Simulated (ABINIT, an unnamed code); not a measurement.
# H (Cmce): G0W0 on several meshes in ABINIT, part 2 of 2

How does the mesh move the gap of H (Cmce)?

ABINIT 10.8.3.22 (patched build); PBEsol and many-body steps on it, plane waves. Known limits of the many-body steps: not at the basis limit; coarse k mesh.

So far. Step 4 (4×4×2): The gap on the mesh goes from 9.15 eV to 14.90 eV, a correction of +5.75 eV. Step 5 (Empty states on the mesh, 2×2×2 mesh, 42 bands): On this mesh the gap is 9.148 eV.

### 7. 2×2×2

This step: G0W0 on PBEsol, plane waves, norm-conserving pseudopotentials.

run.abi reads:

```
acell 3*1.0 Angstrom
rprim 
  2.623481379900 -2.566904816800 0.000000000000
  2.623481379900 2.566904816800 0.000000000000
  0.000000000000 0.000000000000 4.141818000000
ntypat 1
znucl 1
natom 4
typat 1 1 1 1
xred 
  0.953295630000 0.046704370000 0.068508890000
  0.453295630000 0.546704370000 0.431491110000
  0.546704370000 0.453295630000 0.568508890000
  0.046704370000 0.953295630000 0.931491110000
pp_dirpath "pseudos"
pseudos "H.upf"
ecut 32
ngkpt 2 2 2
nshiftk 1
shiftk 0 0 0
kptopt 1
chksymbreak 0
istwfk *1
occopt 1
irdwfk 1
optdriver 4
nband 38
gwcalctyp 0
ecutsigx 32
symsigma 1
nkptgw 2
kptgw 
  0.0000000000 0.0000000000 0.0000000000
  0.5000000000 0.0000000000 0.5000000000
bdgw 
  1 4
  1 4
ecuteps 4.2
irdscr 1
ppmodel 1
indata_prefix "in"
outdata_prefix "out"
tmpdata_prefix "tmp"
```

Launch:

```bash
abinit run.abi > log
```

Numbers of over 12 decimals in the logs are rounded to 6 here.

The log of the run:

```text
.Version 10.8.3.22 of ABINIT. v10.8.2 released Aug 2026.

 Symmetries : space group Cm c a (# 64); Bravais oC (1-face-center ortho.)
[... echo of the input left out ...]
== DATASET  1 ==================================================================
-   mpi_nproc: 1, omp_nthreads: -1 (-1 if OMP is not activated)

--- !DatasetInfo
iteration_state: {dtset: 1, }
dimensions: {natom: 4, nkpt: 6, mband: 38, nsppol: 1, nspinor: 1, nspden: 1, mpw: 3296, }
cutoff_energies: {ecut:  32.0, pawecutdg:  -1.0, }
electrons: {nelect:   4.00000000E+00, charge:   0.00000000E+00, occopt:   1.00000000E+00, tsmear:   1.00000000E-02, }

 SIGMA: Calculation of the GW corrections

 Based on a program developped by R.W. Godby, V. Olevano, G. Onida, and L. Reining.
 Incorporated in ABINIT by V. Olevano, G.-M. Rignanese, and M. Torrent.
.Using double precision arithmetic ; gwpc =  8

[... cell and pseudopotentials left out ...]
--------------------------------------------------------------------------------

 ==== K-mesh for the wavefunctions ====
 Number of points in the irreducible wedge :     6
[... list of points left out ...]
 Together with  8 symmetry operations and time-reversal symmetry
 yields     8 points in the full Brillouin Zone.

 ==== Q-mesh for screening function ====
 Number of points in the irreducible wedge :     6
[... list of points left out ...]
 Together with  8 symmetry operations and time-reversal symmetry
 yields     8 points in the full Brillouin Zone.

 vcoul_init : cutoff-mode = AUXILIARY_FUNCTION
 q-points for optical limit:   1
     1)      0.000010    0.000020    0.000030
 setmesh: FFT mesh size selected  =    36x   36x   40
          total number of points  =        51840

 Number of electrons calculated from density =    4.0000; Expected =    4.0000
[...]
number of omega for Sigma on real axis              0
 max omega for Sigma on real axis  [eV]           0.00
 zcut for avoiding poles [eV]                     0.10

 EPSILON^-1 parameters (SCR file):
 dimension of the eps^-1 matrix on file            155
 dimension of the eps^-1 matrix used               155
 number of plane-waves for wavefunctions          3251
 number of bands                                    38
 number of q-points in IBZ                           6
 number of frequencies                               2
 number of real frequencies                          1
 number of imag frequencies                          1

 matrix elements of self-energy operator (all in [eV])

 Perturbative Calculation

--- !SelfEnergy_ee
iteration_state: {dtset: 1, }
kpoint     : [   0.000,    0.000,    0.000, ]
spin       : 1
KS_gap     :   11.299
QP_gap     :   17.460
Delta_QP_KS:    6.161
data: !SigmaeeData |
     Band     E0 <VxcDFT>   SigX SigC(E0)      Z dSigC/dE  Sig(E)    E-E0       E
        1 -10.164 -10.555 -16.336   1.200   0.859  -0.164 -14.489  -3.934 -14.098
        2  -8.345 -12.531 -17.852   1.144   0.862  -0.160 -16.133  -3.602 -11.947
        3   2.953  -6.470  -2.241  -1.422   0.912  -0.097  -3.911   2.559   5.512
[...]
--- !SelfEnergy_ee
iteration_state: {dtset: 1, }
kpoint     : [   0.500,    0.000,    0.500, ]
spin       : 1
KS_gap     :    9.771
QP_gap     :   15.497
Delta_QP_KS:    5.726
data: !SigmaeeData |
     Band     E0 <VxcDFT>   SigX SigC(E0)      Z dSigC/dE  Sig(E)    E-E0       E
[...]
3   0.802  -5.185  -1.653  -1.382   0.919  -0.088  -3.209   1.976   2.779
        4   0.802  -5.185  -1.653  -1.382   0.919  -0.088  -3.209   1.976   2.779

== END DATASET(S) ==============================================================
================================================================================

 -outvars: echo values of variables after computation  --------
           etotal      0.0000000000E+00
            nband          38
             nkpt           6
          spgroup          64
 [... the other variables as echoed above ...]

 Calculation completed.
```

This step gave:

- G0W0 gap on the points computed: 14.73 eV
- starting gap on the mesh: 9.148 eV
- k of the valence top: 0, 0, 0
- k of the conduction bottom: 0.5, 0, 0.5
- Z at the valence top: 0.862
- Z at the conduction bottom: 0.919
- least direct G0W0 gap on the computed points: 15.50 eV

Against G0W0 in ABINIT (4×4×2 mesh, 38 bands, screening to 114.3 eV, Godby-Needs plasmon pole), the gap moves by −0.176 eV.

### 8. Empty states on the mesh, 4×4×4 mesh, 42 bands

This step: DFT, PBEsol, plane waves, norm-conserving pseudopotentials.

Edit run.abi of step 7 so:

```diff
@@ -17,3 +17,3 @@
 ecut 32
-ngkpt 2 2 2
+ngkpt 4 4 4
 nshiftk 1
@@ -22,20 +22,10 @@
 chksymbreak 0
+iscf -2
+irdden 1
 istwfk *1
-occopt 1
-irdwfk 1
-optdriver 4
-nband 38
-gwcalctyp 0
-ecutsigx 32
-symsigma 1
-nkptgw 2
-kptgw 
-  0.0000000000 0.0000000000 0.0000000000
-  0.5000000000 0.0000000000 0.5000000000
-bdgw 
-  1 4
-  1 4
-ecuteps 4.2
-irdscr 1
-ppmodel 1
+nband 42
+nbdbuf 4
+tolwfr 1e-09
+nstep 60
+prtvol 0
 indata_prefix "in"
```

Launch:

```bash
abinit run.abi > log
```

The log of the run:

```text
.Version 10.8.3.22 of ABINIT. v10.8.2 released Aug 2026.

 Symmetries : space group Cm c a (# 64); Bravais oC (1-face-center ortho.)
[... echo of the input left out ...]
== DATASET  1 ==================================================================
-   mpi_nproc: 1, omp_nthreads: -1 (-1 if OMP is not activated)

--- !DatasetInfo
iteration_state: {dtset: 1, }
dimensions: {natom: 4, nkpt: 21, mband: 42, nsppol: 1, nspinor: 1, nspden: 1, mpw: 3296, }
cutoff_energies: {ecut:  32.0, pawecutdg:  -1.0, }
[...]
0.97996    0.98330    1.01710    1.09444    1.10404    1.29888    1.37561    1.39753
   1.45374    1.45902    1.46572    1.48577    1.51558    1.54858    1.55273    1.59394
   1.59701    1.60427
 prteigrs : prtvol=0 or 1, do not print more k-points.

== END DATASET(S) ==============================================================
================================================================================

 -outvars: echo values of variables after computation  --------
            nband          42
             nkpt          21
          spgroup          64
 [... the other variables as echoed above ...]

 Calculation completed.
```

Numbers from this step:

```yaml
gap: 9.148 eV
k_of_the_valence_top: 0, 0, 0
k_of_the_conduction_bottom: 0.5, 0, 0.5
least_direct_gap: 9.771 eV
k_points_computed: 21
lowest_point_of_the_top_converged_band_above_the_valence_top: 43.41 eV
```

On this mesh the gap is 9.148 eV.

### 9. Screening, 4×4×4 mesh, 38 bands, screening to 114.3 eV

This step: RPA screening on PBEsol, plane waves, norm-conserving pseudopotentials.

Edit run.abi of step 8 so:

```diff
@@ -22,10 +22,11 @@
 chksymbreak 0
-iscf -2
-irdden 1
 istwfk *1
-nband 42
-nbdbuf 4
-tolwfr 1e-09
-nstep 60
-prtvol 0
+occopt 1
+irdwfk 1
+optdriver 3
+nband 38
+ecuteps 4.2
+inclvkb 2
+awtr 1
+symchi 1
 indata_prefix "in"
```

Launch:

```bash
abinit run.abi > log
```

The log of the run:

```text
.Version 10.8.3.22 of ABINIT. v10.8.2 released Aug 2026.

 Symmetries : space group Cm c a (# 64); Bravais oC (1-face-center ortho.)
[... echo of the input left out ...]
== DATASET  1 ==================================================================
-   mpi_nproc: 1, omp_nthreads: -1 (-1 if OMP is not activated)

--- !DatasetInfo
iteration_state: {dtset: 1, }
dimensions: {natom: 4, nkpt: 21, mband: 38, nsppol: 1, nspinor: 1, nspden: 1, mpw: 3296, }
cutoff_energies: {ecut:  32.0, pawecutdg:  -1.0, }
[...]
--------------------------------------------------------------------------------
[... chi0 elements left out ...]
 For q-point:  0.000010 0.000020 0.000030
  dielectric constant =   1.3795
  dielectric constant without local fields =   1.4990

  Average fulfillment of the sum rule on Im[epsilon] for q-point    1 :     74.28  [%]
[... wings left out ...]
  q-point number  2        q = ( 0.250000, 0.000000, 0.000000) [r.l.u.]
--------------------------------------------------------------------------------
[... chi0 elements left out ...]
  Average fulfillment of the sum rule on Im[epsilon] for q-point    2 :     87.89  [%]

 [... 19 further q-points ...]
```

This step gave:

```
ε∞ with local fields, on this mesh, along the program's q direction : 1.379
the same without local fields                                       : 1.499
plasma frequency                                                    : 9.943 eV
plane waves in the screening matrix                                 : 155
```

### 10. 4×4×4

This step: G0W0 on PBEsol, plane waves, norm-conserving pseudopotentials.

Edit run.abi of step 9 so:

```diff
@@ -25,8 +25,17 @@
 irdwfk 1
-optdriver 3
+optdriver 4
 nband 38
+gwcalctyp 0
+ecutsigx 32
+symsigma 1
+nkptgw 2
+kptgw 
+  0.0000000000 0.0000000000 0.0000000000
+  0.5000000000 0.0000000000 0.5000000000
+bdgw 
+  1 4
+  1 4
 ecuteps 4.2
-inclvkb 2
-awtr 1
-symchi 1
+irdscr 1
+ppmodel 1
 indata_prefix "in"
```

Launch:

```bash
abinit run.abi > log
```

The log of the run:

```text
.Version 10.8.3.22 of ABINIT. v10.8.2 released Aug 2026.

 Symmetries : space group Cm c a (# 64); Bravais oC (1-face-center ortho.)
[... echo of the input left out ...]
== DATASET  1 ==================================================================
-   mpi_nproc: 1, omp_nthreads: -1 (-1 if OMP is not activated)

--- !DatasetInfo
iteration_state: {dtset: 1, }
dimensions: {natom: 4, nkpt: 21, mband: 38, nsppol: 1, nspinor: 1, nspden: 1, mpw: 3296, }
cutoff_energies: {ecut:  32.0, pawecutdg:  -1.0, }
[...]
Band     E0 <VxcDFT>   SigX SigC(E0)      Z dSigC/dE  Sig(E)    E-E0       E
[...]
3   0.802  -5.191  -1.715  -1.384   0.920  -0.087  -3.267   1.924   2.727
        4   0.802  -5.191  -1.715  -1.384   0.920  -0.087  -3.267   1.924   2.727

== END DATASET(S) ==============================================================
================================================================================

 -outvars: echo values of variables after computation  --------
           etotal      0.0000000000E+00
            nband          38
             nkpt          21
          spgroup          64
 [... the other variables as echoed above ...]

 Calculation completed.
```

This step gave:

* G0W0 gap on the points computed: 14.98 eV
* starting gap on the mesh: 9.148 eV
* k of the valence top: 0, 0, 0
* k of the conduction bottom: 0.5, 0, 0.5
* least direct G0W0 gap on the computed points: 15.74 eV

Against G0W0 in ABINIT (4×4×2 mesh, 38 bands, screening to 114.3 eV, Godby-Needs plasmon pole), the gap moves by +0.083 eV.

### 11. Side by side

| run | mesh | bands | screening cutoff (eV) | DFT gap (eV) | gap on the mesh (eV) | direct (eV) | ε∞ used |
| --- | --- | --- | --- | --- | --- | --- | --- |
| 4×4×2 | 4×4×2 | 38 | 114.3 | 9.148 | 14.902 | 15.659 | 1.38 |
| 2×2×2 | 2×2×2 | 38 | 114.3 | 9.148 | 14.726 | 15.498 | 1.39 |
| 4×4×4 | 4×4×4 | 38 | 114.3 | 9.148 | 14.985 | 15.738 | 1.38 |

### 12. Outcome

```json
{"4×4×2": "14.902 eV", "2×2×2": "14.726 eV", "4×4×4": "14.985 eV", "known limits": "not at the basis limit; coarse k mesh"}
```

**Reading.** 2×2×2: −0.176 eV against 4×4×2. 4×4×4: +0.083 eV against 4×4×2. Bands and cutoff are finite, so the gap is not at the basis limit. The miss can reach some tenths of an eV and take either sign; the mesh is an error of its own. In the G0W0 runs levels were corrected at 2 k points alone, so a gap called «on the mesh» is the least over those, and an edge elsewhere would be missed. The 4×4×2 mesh is coarse for this cell, which bears on the long-range parts of exchange and screening.

[Paths, hosts, dates, memory and timing lines, banners, echoed tables and standing remarks are left out of the program output.]

[Logs are printed without paths, hosts, clocks, repeated set-up lines and the standing remarks that a program may print on its own settings, such as how far it seeks lower states.]

[Runs of the session that timed out or met a known fault of the program may be left out.]

[Hosts, paths, dates, database ids (printed as entryN), source tags and the programs' standing remarks are cut or masked in the printed files.]

[G0W0 gaps are taken among the corrected bands and points alone; a level outside them can change the order at an edge.]

[Where the unnamed code stands beside ABINIT at settings called matched, ABINIT's density can come from a denser mesh and the files from another edition; pairs whose starting gaps differed by over 0.03 eV were left out, so agreement reads better than it is.]
